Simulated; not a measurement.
**Ni3Sn2S2: which magnetic order is lowest**

Aim: find out whether Ni3Sn2S2 carries moments, and which collinear order costs least.

Program: an electronic-structure code. Level of theory: PBEsol; plane-wave spin-polarised DFT, collinear, default PAW files, self-consistent single point. Results are calculated unless marked as measured.

This is a report of a sequence of runs, with most program output left out.

## (1) The structure

The structure is trigonal, space group R-3m (No. 166). The conventional cell has a = 5.459 Å, b = 5.459 Å, c = 13.169 Å, α = 90.00°, β = 90.00°, γ = 120.00°. Nearest to Ni lie 2 S at 2.22 Å. Nearest to Sn lie 6 Ni at 2.70 Å and 6 S at 3.22 Å. Nearest to Sn lie 6 Ni at 2.73 Å and 2 S at 2.83 Å. Nearest to S lie 3 Ni at 2.22 Å and 4 Sn at 2.83 to 3.22 Å. Farther neighbours and most contacts between anions are not listed.

## (2) Start 1: ferro +++

The density is converged from the given moments; the state reached depends on that start.

All moments start parallel, the simplest order.

input.yaml reads:

```yaml
crystal:
  lattice:
    - [2.72972395, 1.5760068573, 4.3895359142]
    - [-2.72972395, 1.5760068573, 4.3895359142]
    - [0.0, -3.1520137147, 4.3895359142]
  atoms:
    - { symbol: Ni, position: [0.0, 0.5, 0.5], spin: 1.0 }
    - { symbol: Ni, position: [0.5, 0.0, 0.5], spin: 1.0 }
    - { symbol: Ni, position: [0.5, 0.5, 0.0], spin: 1.0 }
    - { symbol: Sn, position: [0.5, 0.5, 0.5] }
    - { symbol: Sn, position: [0.0, 0.0, 0.0] }
    - { symbol: S, position: [0.215, 0.215, 0.215] }
    - { symbol: S, position: [0.785, 0.785, 0.785] }
magnetization:
  spin_polarized: true
kpoints:
  mp_grid: { grid: [8, 8, 8] }
hamiltonian:
  xc: pbesol
scf:
  occupations: { method: fermi_dirac, width: 0.1 }
  lower_state_search: "off"
checkpoint:
  write: ground.run
  compress: false
  write_wavefunctions: false
  write_every: 100000
```

Started as:

```console
$ dft run input.yaml --threads 4 --pin off --max-ram 15360MiB --backend cpu --events-out ev --progress --plain --runs-dir out
```

Elapsed: 22 s, on 4 threads of Arm Neoverse V1, shared host; peak memory 0.88 GiB.

The site moment vanishes on all atoms.

The run ends non-magnetic by the rule used here (no moment over 0.15 μB; the largest is 0.000).

## (3) Run 2 (ferri ++−)

Now an order with opposed moments, at the same cutoff and smearing.

Edit input.yaml of step 2 so:

```diff
@@ -8,3 +8,3 @@
     - { symbol: Ni, position: [0.5, 0.0, 0.5], spin: 1.0 }
-    - { symbol: Ni, position: [0.5, 0.5, 0.0], spin: 1.0 }
+    - { symbol: Ni, position: [0.5, 0.5, 0.0], spin: -1.0 }
     - { symbol: Sn, position: [0.5, 0.5, 0.5] }
@@ -27 +27,6 @@
   write_every: 100000
+output:
+  write_density: true
+  write_potential: true
+  elf: true
+  volumetric_format: npy
```

The job ended after 66 s (4 threads; peak memory 1.5 GiB; 3.9 min of CPU time).

The site moment vanishes on all atoms.

The run ends non-magnetic by the rule used here (no moment over 0.15 μB; the largest is 0.000).

Valence density in the ac plane of the conventional cell at fractional y = 0.000, with atoms of Ni and Sn and S within 0.2 Å of it. It is the smooth field of the valence electrons, not physical close to the nuclei.

Ten steps, logarithmic in the rise over the least value, from '_' (0 e/Å³) to '@' (35 e/Å³), each cell a mean:
```
**++::..__::**%%##==..__..==**
::..________..::::..______..::
..____________________________
::::..____________________..::
::::::__________________..::::
::::::..________________..::::
::::......____________....::::
......::::..______..::::......
____..::....______....::....__
....________________________..
==--..__________________..::--
##++::__________________..==##
**++::__________________..==**
::::..____________________..::
______....____________....____
____..::::..______....::....__
......::::..______....::......
::::....______________....::::
..::::..________________..::::
::::..__________________..::::
....______________________....
..____________________________
==::..____..::==--..______::--
##++::....::##@@%%==..__..==##
```
Columns run along a (5.5 Å), rows up along c (13.2 Å), edges of the conventional cell, whose origin can differ from the input's. Atoms in or near the plane, at fractional coordinates: Ni at (0.50, 0.00), Sn at (0.00, 0.50), Sn at (0.00, 0.00), S at (0.00, 0.21), S at (0.00, 0.78).

ELF in the ac plane of the conventional cell at fractional y = 0.000, with atoms of Ni and Sn and S within 0.2 Å of it. It is the smooth field of the valence electrons, not physical close to the nuclei.

Values, 24 rows by 15 columns, each cell a mean:
```
0.06 0.16 0.30 0.34 0.26 0.21 0.33 0.46 0.40 0.25 0.21 0.33 0.32 0.24 0.09
0.25 0.26 0.25 0.23 0.20 0.19 0.20 0.21 0.21 0.19 0.19 0.22 0.24 0.26 0.26
0.44 0.37 0.22 0.10 0.10 0.17 0.24 0.28 0.26 0.21 0.13 0.09 0.16 0.31 0.42
0.85 0.81 0.62 0.27 0.08 0.11 0.17 0.21 0.19 0.13 0.08 0.15 0.47 0.75 0.84
0.38 0.69 0.81 0.55 0.18 0.10 0.11 0.13 0.12 0.10 0.12 0.36 0.74 0.80 0.49
0.25 0.64 0.78 0.53 0.23 0.16 0.16 0.17 0.17 0.16 0.18 0.38 0.70 0.77 0.39
0.64 0.64 0.46 0.25 0.19 0.20 0.25 0.29 0.27 0.22 0.19 0.20 0.35 0.59 0.65
0.33 0.26 0.19 0.19 0.20 0.19 0.26 0.34 0.30 0.21 0.19 0.20 0.18 0.22 0.31
0.23 0.21 0.18 0.19 0.19 0.19 0.23 0.28 0.26 0.20 0.19 0.19 0.18 0.19 0.23
0.34 0.33 0.29 0.24 0.20 0.19 0.18 0.18 0.18 0.18 0.19 0.22 0.27 0.32 0.34
0.23 0.29 0.33 0.30 0.20 0.14 0.12 0.12 0.12 0.13 0.16 0.26 0.32 0.31 0.25
0.02 0.12 0.29 0.26 0.15 0.08 0.07 0.07 0.07 0.07 0.11 0.22 0.29 0.21 0.04
0.06 0.16 0.30 0.27 0.16 0.09 0.08 0.09 0.08 0.09 0.12 0.23 0.30 0.24 0.08
0.30 0.32 0.34 0.30 0.21 0.16 0.14 0.14 0.14 0.15 0.18 0.26 0.33 0.33 0.31
0.32 0.30 0.25 0.21 0.19 0.19 0.20 0.21 0.21 0.19 0.19 0.20 0.23 0.28 0.31
0.22 0.19 0.17 0.20 0.20 0.19 0.24 0.31 0.28 0.20 0.19 0.20 0.18 0.18 0.21
0.44 0.36 0.22 0.19 0.19 0.19 0.26 0.34 0.31 0.22 0.19 0.19 0.19 0.30 0.42
0.59 0.71 0.60 0.33 0.20 0.20 0.23 0.25 0.24 0.21 0.19 0.25 0.48 0.70 0.65
0.15 0.60 0.80 0.57 0.24 0.14 0.14 0.14 0.14 0.14 0.17 0.41 0.74 0.76 0.30
0.61 0.78 0.79 0.48 0.15 0.09 0.12 0.14 0.13 0.10 0.10 0.30 0.69 0.82 0.67
0.79 0.71 0.48 0.18 0.08 0.12 0.20 0.24 0.23 0.16 0.09 0.11 0.34 0.63 0.77
0.32 0.27 0.19 0.12 0.12 0.18 0.23 0.25 0.24 0.21 0.15 0.11 0.15 0.24 0.30
0.22 0.26 0.28 0.28 0.23 0.19 0.22 0.25 0.24 0.20 0.20 0.26 0.28 0.28 0.24
0.02 0.11 0.29 0.35 0.26 0.21 0.37 0.56 0.46 0.26 0.21 0.34 0.33 0.20 0.04
```
Columns run along a (5.5 Å), rows up along c (13.2 Å), edges of the conventional cell, whose origin can differ from the input's. Atoms in or near the plane, at fractional coordinates: Ni at (0.50, 0.00), Sn at (0.00, 0.50), Sn at (0.00, 0.00), S at (0.00, 0.21), S at (0.00, 0.78).

## (4) Run 3 (antiferro q=(1/2,1/2,1/2) +−+−−+)

Wavevectors q are in fractions of the reciprocal vectors of the first cell as typed.

The cell is doubled to 14 atoms to hold this order.

input.yaml, the sections that differ from step 3:

```yaml
crystal:
  lattice:
    - [5.4594479, 3.1520137146, 8.7790718284]
    - [0.0, 3.1520137146, 8.7790718284]
    - [2.72972395, -1.5760068574, 8.7790718284]
  atoms:
    - { symbol: Ni, position: [0.5, 0.5, 0.5], spin: 1.0 }
    - { symbol: Ni, position: [0.0, 0.5, 0.5], spin: -1.0 }
    - { symbol: Ni, position: [0.0, 0.0, 0.5], spin: 1.0 }
    - { symbol: Ni, position: [0.5, 0.0, 0.5], spin: -1.0 }
    - { symbol: Ni, position: [0.0, 0.5, 0.0], spin: -1.0 }
    - { symbol: Ni, position: [0.5, 0.5, 0.0], spin: 1.0 }
    - { symbol: Sn, position: [0.75, 0.5, 0.5] }
    - { symbol: Sn, position: [0.25, 0.5, 0.5] }
    - { symbol: Sn, position: [0.0, 0.0, 0.0] }
    - { symbol: Sn, position: [0.5, 0.0, 0.0] }
    - { symbol: S, position: [0.8925, 0.215, 0.215] }
    - { symbol: S, position: [0.3925, 0.215, 0.215] }
    - { symbol: S, position: [0.6075, 0.785, 0.785] }
    - { symbol: S, position: [0.1075, 0.785, 0.785] }
kpoints:
  mp_grid: { grid: [4, 8, 8] }
# magnetization, hamiltonian, scf, checkpoint: as in step 3
# output: removed
```

Elapsed: 53 s, on 4 threads; peak memory 2.5 GiB; 3.5 min of CPU time.

The site moment vanishes on all atoms.

The run ends non-magnetic by the rule used here (no moment over 0.15 μB; the largest is 0.000).

## (5) Start 4: antiferro q=(1/2,1/2,1/2) +−+−+−

A self-consistent run from these starting moments shows which magnetic state they lead to.

This order needs a doubled cell of 14 atoms.

Edit input.yaml of step 4 so:

```diff
@@ -10,4 +10,4 @@
     - { symbol: Ni, position: [0.5, 0.0, 0.5], spin: -1.0 }
-    - { symbol: Ni, position: [0.0, 0.5, 0.0], spin: -1.0 }
-    - { symbol: Ni, position: [0.5, 0.5, 0.0], spin: 1.0 }
+    - { symbol: Ni, position: [0.0, 0.5, 0.0], spin: 1.0 }
+    - { symbol: Ni, position: [0.5, 0.5, 0.0], spin: -1.0 }
     - { symbol: Sn, position: [0.75, 0.5, 0.5] }
```

Wall time 24 s (4 threads); peak memory 1.6 GiB; 94 s of CPU time.

The run ends non-magnetic by the rule used here (no moment over 0.15 μB; the largest is 0.000).

## (6) Outcome

- lowest state found: non-magnetic
- starts that kept a moment: 0 of 4

**Reading.** None of the 4 starts keeps a moment, so these runs find no magnetism at this level; orders in larger cells may still exist. The runs' energies spread over under 0.001 meV an atom.

To bear in mind: Only free energies at a smearing of 0.1 eV are compared; with states at the Fermi level the differences shift at zero width. Only 1 distinct collinear end states were compared; further patterns, canted and longer-period orders are not in the ranking. The cell is a database entry; whether it is the phase that this substance takes at low temperature was not checked, so the results belong to this structure alone. The program's own search for lower states was off in the run that this rests on. This state has no gap, for one spin at least. Whether the real crystal is a metal was not checked: correlation or a distortion that this level or cell lacks can open a gap in such compounds.

[Logs and program files are shortened in this print: banners, set-up blocks, solver, clock and traceback lines can be left out without a mark of their own.]

[Logs are printed without paths, hosts, clocks, repeated set-up lines and the standing remarks that a program may print on its own settings, such as how far it seeks lower states.]

[Hosts, paths, dates, database ids (printed as entryN), source tags and the programs' standing remarks are cut or masked in the printed files.]

[Where a cell is said to come from a database of computed structures, the database is the Materials Project.]
